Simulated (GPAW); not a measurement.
# A GW run on CsI (Fm-3m) in GPAW, with inputs changed

A base run on CsI (Fm-3m), then changed inputs.

Method: LDA and many-body steps on it, plane waves, in GPAW 26.7.0.

### Step 1. The starting structure

The structure is cubic, space group Fm-3m (No. 225). The conventional cell has a = 7.810 Å, b = 7.810 Å, c = 7.810 Å, α = 90.00°, β = 90.00°, γ = 90.00°. Nearest to Cs lie 6 I at 3.91 Å. Nearest to I lie 6 Cs at 3.91 Å. Farther neighbours and most contacts between anions are not listed.

Structure file:

```xyz
2
Lattice="0.0000 3.9051 3.9051 3.9051 0.0000 3.9051 3.9051 3.9051 0.0000" Properties=species:S:1:pos:R:3 pbc="T T T"
Cs    0.0000    0.0000    0.0000
I     3.9051    3.9051    3.9051
```

The cell and positions are those that the Materials Project relaxed with its own functionals (PBE, PBE+U or r2SCAN), kept fixed. This is not the form that CsI usually takes at ambient conditions. Spin-orbit coupling is left out unless a step names it.

### Step 2. Base

This step: GPAW 26.7.0; G0W0 on LDA, plane waves, PAW.

G0W0 replaces the xc potential by the self-energy, built once from these orbitals. Only a window of levels is corrected, while the sums run over the empty bands that the input names.

Input file run.py:

```python
import json
import numpy as np
from gpaw.mpi import world
from gpaw.response.g0w0 import G0W0

gw = G0W0('full.gpw',
    filename='gw',
    kpts=[0],
    bands=(6, 10),
    ecut=39,
    nbands=65,
    integrate_gamma='WS',
    ppa=True)
gw.calculate()
res = {mode: {k: v for k, v in r.items() if k != 'sigma_eskwn'}
       for mode, r in gw.all_results.items()}

if world.rank == 0:
    with open('result.json', 'w') as f:
        json.dump(res, f, default=lambda x: x.tolist())
```

Command:

```
$ mpirun -n 4 gpaw python run.py
```

Numbers of over 12 decimals in the logs are rounded to 6 here.

The log of the run:

```text
Using integrator: PointIntegrator
FrequencyGridDescriptor(from 0.000+0.000j to 0.000+27.211j eV, 2 points)
Nonperiodic BCs:  [False False False]
Using integrator: PointIntegrator
FrequencyGridDescriptor(from 0.000+0.000j to 0.000+27.211j eV, 2 points)
Nonperiodic BCs:  [False False False]
  ___  _ _ _
 |   || | | |
 | | || | | |
 |__ ||_____|
 |___|

BZ k-points: Symmetries present (total): 48

  [... matrices ...]
64 k-points: 4 x 4 x 4 Monkhorst-Pack grid + [1/8,1/8,1/8]
8 k-points in the irreducible part of the Brillouin zone
       k-points in crystal coordinates                weights
   0:     0.00000000    0.00000000    0.00000000          1/64
   1:     0.25000000    0.25000000    0.00000000          6/64
   2:     0.25000000    0.25000000    0.25000000          8/64
   3:     0.50000000    0.25000000   -0.25000000          6/64
   4:     0.50000000    0.25000000    0.25000000         12/64
   5:     0.50000000    0.50000000    0.00000000          3/64
   6:     0.50000000    0.50000000    0.25000000         24/64
   7:     0.50000000    0.50000000    0.50000000          4/64

Distributing spins, k-points and bands (1 x 1 x 4) over 4 processes
Number of blocks: 1

Quasi particle states:
k-points (IBZ indices): [0]
Band range: (6, 10)
  [... matrices ...]
Computational parameters:
Plane wave cut-off: 39 eV
Number of bands: 65
Coulomb cutoff: None
Broadening: 0.1 eV

fxc modes: GW
Kernel: RPA
Using Godby-Needs plasmon-pole approximation:
  Fitting energy: i*E0, E0 = 1.000 Hartree
Summing all q:

Calculating screened Coulomb potential
No Coulomb truncation
FrequencyGridDescriptor(from 0.000+0.000j to 0.000+27.211j eV, 2 points)
Removing empty qpoint cache files...

Calculating chi0 body with:
    Ground state adapter containing:
    Number of spins: 1
    Number of kpoints: 64
    Number of irreducible kpoints: 8
    Number of completely occupied states: 8
    Number of partially occupied states: 8
    Occupied states memory: 2.6796875 M / cpu

    Linear response parametrization:
    q_c: [0.0, 0.0, 0.0]
    Number of frequency points: 2
    Planewave cutoff: 39.0
    Number of bands: 65
    Number of planewaves: 59
    Broadening (eta): 1e-06
    comm.size: 4
    kncomm.size: 4
    blockcomm.size: 1

    Memory estimate of potentially large arrays:
        chi0_wGG: 0.106232 M / cpu
Integrating chi0 body.

Symmetries of q_c:
    Direct symmetries (Uq -> q): 48
    Indirect symmetries (TUq -> q): 0
In total 48 allowed symmetries.

  [... matrices ...]
8 groups of equivalent kpoints. 87.5% reduction.

Integral kind: response function
Integrating chi0 head and wings.

Symmetries of q_c:
    Direct symmetries (Uq -> q): 48
    Indirect symmetries (TUq -> q): 0
In total 48 allowed symmetries.

  [... matrices ...]
8 groups of equivalent kpoints. 87.5% reduction.

Integral kind: response function wings

Calculating chi0 body with:
    Ground state adapter containing:
    Number of spins: 1
    Number of kpoints: 64
    Number of irreducible kpoints: 8
    Number of completely occupied states: 8
    Number of partially occupied states: 8
    Occupied states memory: 2.6796875 M / cpu

    Linear response parametrization:
[... the further q-points ...]

Results:
f:      Occupation numbers
eps:     KS-eigenvalues [eV]
vxc:     KS vxc [eV]
exx:     Exact exchange [eV]
sigma:   Self-energies [eV]
dsigma:  Self-energy derivatives
Z:       Renormalization factors
qp:      QP-energies [eV]

k-point 0 (0): (0.000, 0.000, 0.000)                GW
band       f     eps     vxc     exx   sigma  dsigma       Z      qp
                                                                   GW
   6   1.000   0.392 -14.090 -16.989   1.826  -0.212   0.825  -0.494
   7   1.000   0.392 -14.090 -16.989   1.826  -0.212   0.825  -0.494
   8   0.000   3.934  -7.595  -3.806  -2.601  -0.157   0.864   4.961
   9   0.000   5.880  -7.699  -3.516  -2.704  -0.167   0.857   7.147
```

The job ended after 16 s (4 MPI ranks of Arm Neoverse V2, shared host; peak memory 1.3 GiB; 65 s of CPU time).

Numbers from this step:

| Item | Value |
| --- | --- |
| G0W0 gap on the points computed | 5.456 eV |
| least direct G0W0 gap on the computed points | 5.456 eV |
| Z at the valence top | 0.8253 |
| Z at the conduction bottom | 0.8643 |
| starting gap on the mesh | 3.542 eV |
| k of the valence top | 0, 0, 0 |
| k of the conduction bottom | 0, 0, 0 |

The gap on the mesh goes from 3.54 eV to 5.46 eV, a correction of +1.91 eV.

### Step 3. Treatment of q = 0

Edit run.py of step 2 so:

```diff
@@ -9,5 +9,5 @@
     bands=(6, 10),
-    ecut=39,
-    nbands=65,
-    integrate_gamma='WS',
+    ecut=52,
+    nbands=101,
+    integrate_gamma='sphere',
     ppa=True)
```

Command:

```
$ mpirun -n 4 gpaw python run.py
```

The log of the run:

```text
Using integrator: PointIntegrator
FrequencyGridDescriptor(from 0.000+0.000j to 0.000+27.211j eV, 2 points)
Nonperiodic BCs:  [False False False]
Using integrator: PointIntegrator
FrequencyGridDescriptor(from 0.000+0.000j to 0.000+27.211j eV, 2 points)
Nonperiodic BCs:  [False False False]
  ___  _ _ _
 |   || | | |
 | | || | | |
 |__ ||_____|
 |___|

BZ k-points: Symmetries present (total): 48

  [... matrices ...]
64 k-points: 4 x 4 x 4 Monkhorst-Pack grid + [1/8,1/8,1/8]
8 k-points in the irreducible part of the Brillouin zone
       k-points in crystal coordinates                weights
   0:     0.00000000    0.00000000    0.00000000          1/64
   1:     0.25000000    0.25000000    0.00000000          6/64
   2:     0.25000000    0.25000000    0.25000000          8/64
[...]
6:     0.50000000    0.50000000    0.25000000         24/64
   7:     0.50000000    0.50000000    0.50000000          4/64

Distributing spins, k-points and bands (1 x 1 x 4) over 4 processes
Number of blocks: 1

Quasi particle states:
k-points (IBZ indices): [0]
Band range: (6, 10)
  [... matrices ...]
Computational parameters:
Plane wave cut-off: 52 eV
Number of bands: 101
Coulomb cutoff: None
Broadening: 0.1 eV

fxc modes: GW
Kernel: RPA
Using Godby-Needs plasmon-pole approximation:
  Fitting energy: i*E0, E0 = 1.000 Hartree
Summing all q:

Calculating screened Coulomb potential
No Coulomb truncation
FrequencyGridDescriptor(from 0.000+0.000j to 0.000+27.211j eV, 2 points)
Removing empty qpoint cache files...

Calculating chi0 body with:
    Ground state adapter containing:
    Number of spins: 1
    Number of kpoints: 64
    Number of irreducible kpoints: 8
    Number of completely occupied states: 8
    Number of partially occupied states: 8
    Occupied states memory: 2.6796875 M / cpu

    Linear response parametrization:
    q_c: [0.0, 0.0, 0.0]
    Number of frequency points: 2
    Planewave cutoff: 52.0
    Number of bands: 101
    Number of planewaves: 113
    Broadening (eta): 1e-06
    comm.size: 4
    kncomm.size: 4
    blockcomm.size: 1

    Memory estimate of potentially large arrays:
        chi0_wGG: 0.389679 M / cpu
Integrating chi0 body.

Symmetries of q_c:
    Direct symmetries (Uq -> q): 48
    Indirect symmetries (TUq -> q): 0
In total 48 allowed symmetries.

  [... matrices ...]
8 groups of equivalent kpoints. 87.5% reduction.

Integral kind: response function
Integrating chi0 head and wings.

Symmetries of q_c:
    Direct symmetries (Uq -> q): 48
    Indirect symmetries (TUq -> q): 0
In total 48 allowed symmetries.

  [... matrices ...]
8 groups of equivalent kpoints. 87.5% reduction.

Integral kind: response function wings

Calculating chi0 body with:
    Ground state adapter containing:
    Number of spins: 1
    Number of kpoints: 64
    Number of irreducible kpoints: 8
    Number of completely occupied states: 8
    Number of partially occupied states: 8
    Occupied states memory: 2.6796875 M / cpu

    Linear response parametrization:
[... the further q-points ...]

Results:
f:      Occupation numbers
eps:     KS-eigenvalues [eV]
vxc:     KS vxc [eV]
exx:     Exact exchange [eV]
sigma:   Self-energies [eV]
dsigma:  Self-energy derivatives
Z:       Renormalization factors
qp:      QP-energies [eV]

k-point 0 (0): (0.000, 0.000, 0.000)                GW
band       f     eps     vxc     exx   sigma  dsigma       Z      qp
                                                                   GW
   6   1.000   0.392 -14.090 -16.989   1.572  -0.215   0.823  -0.700
   7   1.000   0.392 -14.090 -16.989   1.572  -0.215   0.823  -0.700
   8   0.000   3.934  -7.595  -3.806  -2.593  -0.153   0.867   4.971
   9   0.000   5.880  -7.699  -3.516  -2.737  -0.163   0.860   7.123
```

Run time: 25 s. Hardware: 4 MPI ranks; peak memory 1.2 GiB.

This step gave:

```yaml
g0w0_gap_on_the_points_computed: 5.672 eV
least_direct_g0w0_gap_on_the_computed_points: 5.672 eV
z_at_the_valence_top: 0.8230
z_at_the_conduction_bottom: 0.8670
starting_gap_on_the_mesh: 3.542 eV
k_of_the_valence_top: 0, 0, 0
k_of_the_conduction_bottom: 0, 0, 0
```

Against G0W0 in GPAW (4×4×4 mesh, 65 bands, screening to 39 eV, Godby-Needs plasmon pole), the gap moves by +0.216 eV.

### Step 4. Point outside the list

Edit run.py of step 3 so:

```diff
@@ -7,3 +7,3 @@
     filename='gw',
-    kpts=[0],
+    kpts=[13],
     bands=(6, 10),
@@ -11,3 +11,3 @@
     nbands=101,
-    integrate_gamma='sphere',
+    integrate_gamma='WS',
     ppa=True)
```

Command:

```
$ mpirun -n 4 gpaw python run.py
```

The log of the run:

```text
Using integrator: PointIntegrator
FrequencyGridDescriptor(from 0.000+0.000j to 0.000+27.211j eV, 2 points)
Nonperiodic BCs:  [False False False]
Using integrator: PointIntegrator
FrequencyGridDescriptor(from 0.000+0.000j to 0.000+27.211j eV, 2 points)
Nonperiodic BCs:  [False False False]
  ___  _ _ _
 |   || | | |
 | | || | | |
 |__ ||_____|
 |___|

--- the script ended with ---
IndexError: index 13 is out of bounds for axis 0 with size 8
```

Elapsed: 12 s, on 4 MPI ranks; peak memory 0.58 GiB.

The run stopped with an error after 12 s.

The program's words: IndexError: index 13 is out of bounds for axis 0 with size 8

The fault put into this input: point outside the list.

### Step 5. The runs together

Times are wall times on 4 MPI ranks of Arm Neoverse V2, shared host, good to a factor of about two.

```csv
run,mesh,bands,screening cutoff (eV),DFT gap (eV),gap on the mesh (eV),direct (eV),time
base,4×4×4,65,39,3.542,5.456,5.456,16 s
treatment of q = 0,4×4×4,101,52,3.542,5.672,5.672,25 s
```

### Step 6. Summary of results

```yaml
base: 5.456 eV
treatment_of_q_0: 5.672 eV
known_limits: not at the basis limit; no spin-orbit coupling
```

What this shows: Treatment of q = 0: +0.216 eV against base (keys changed: ecut_chi, nbands and integrate_gamma; the shift is their joint effect). Bands and cutoff are finite, so the gap is not at the basis limit. The miss can reach some tenths of an eV and take either sign; the mesh is an error of its own. These stock PAW sets were not made for GW; the filled d or f shell of I lies in the frozen core, which bears on start and correction. In the G0W0 runs levels were corrected at 1 k point alone, so a gap called «on the mesh» is the least over those, and an edge elsewhere would be missed. The many-body steps are scalar-relativistic: spin-orbit coupling is not in them.

[Paths, hosts, dates, memory and timing lines, banners, echoed tables and standing remarks are left out of the program output.]

[Logs are printed without paths, hosts, clocks, repeated set-up lines and the standing remarks that a program may print on its own settings, such as how far it seeks lower states.]

[Runs of the session that timed out or met a known fault of the program may be left out.]

[Hosts, paths, dates, database ids (printed as entryN), source tags and the programs' standing remarks are cut or masked in the printed files.]
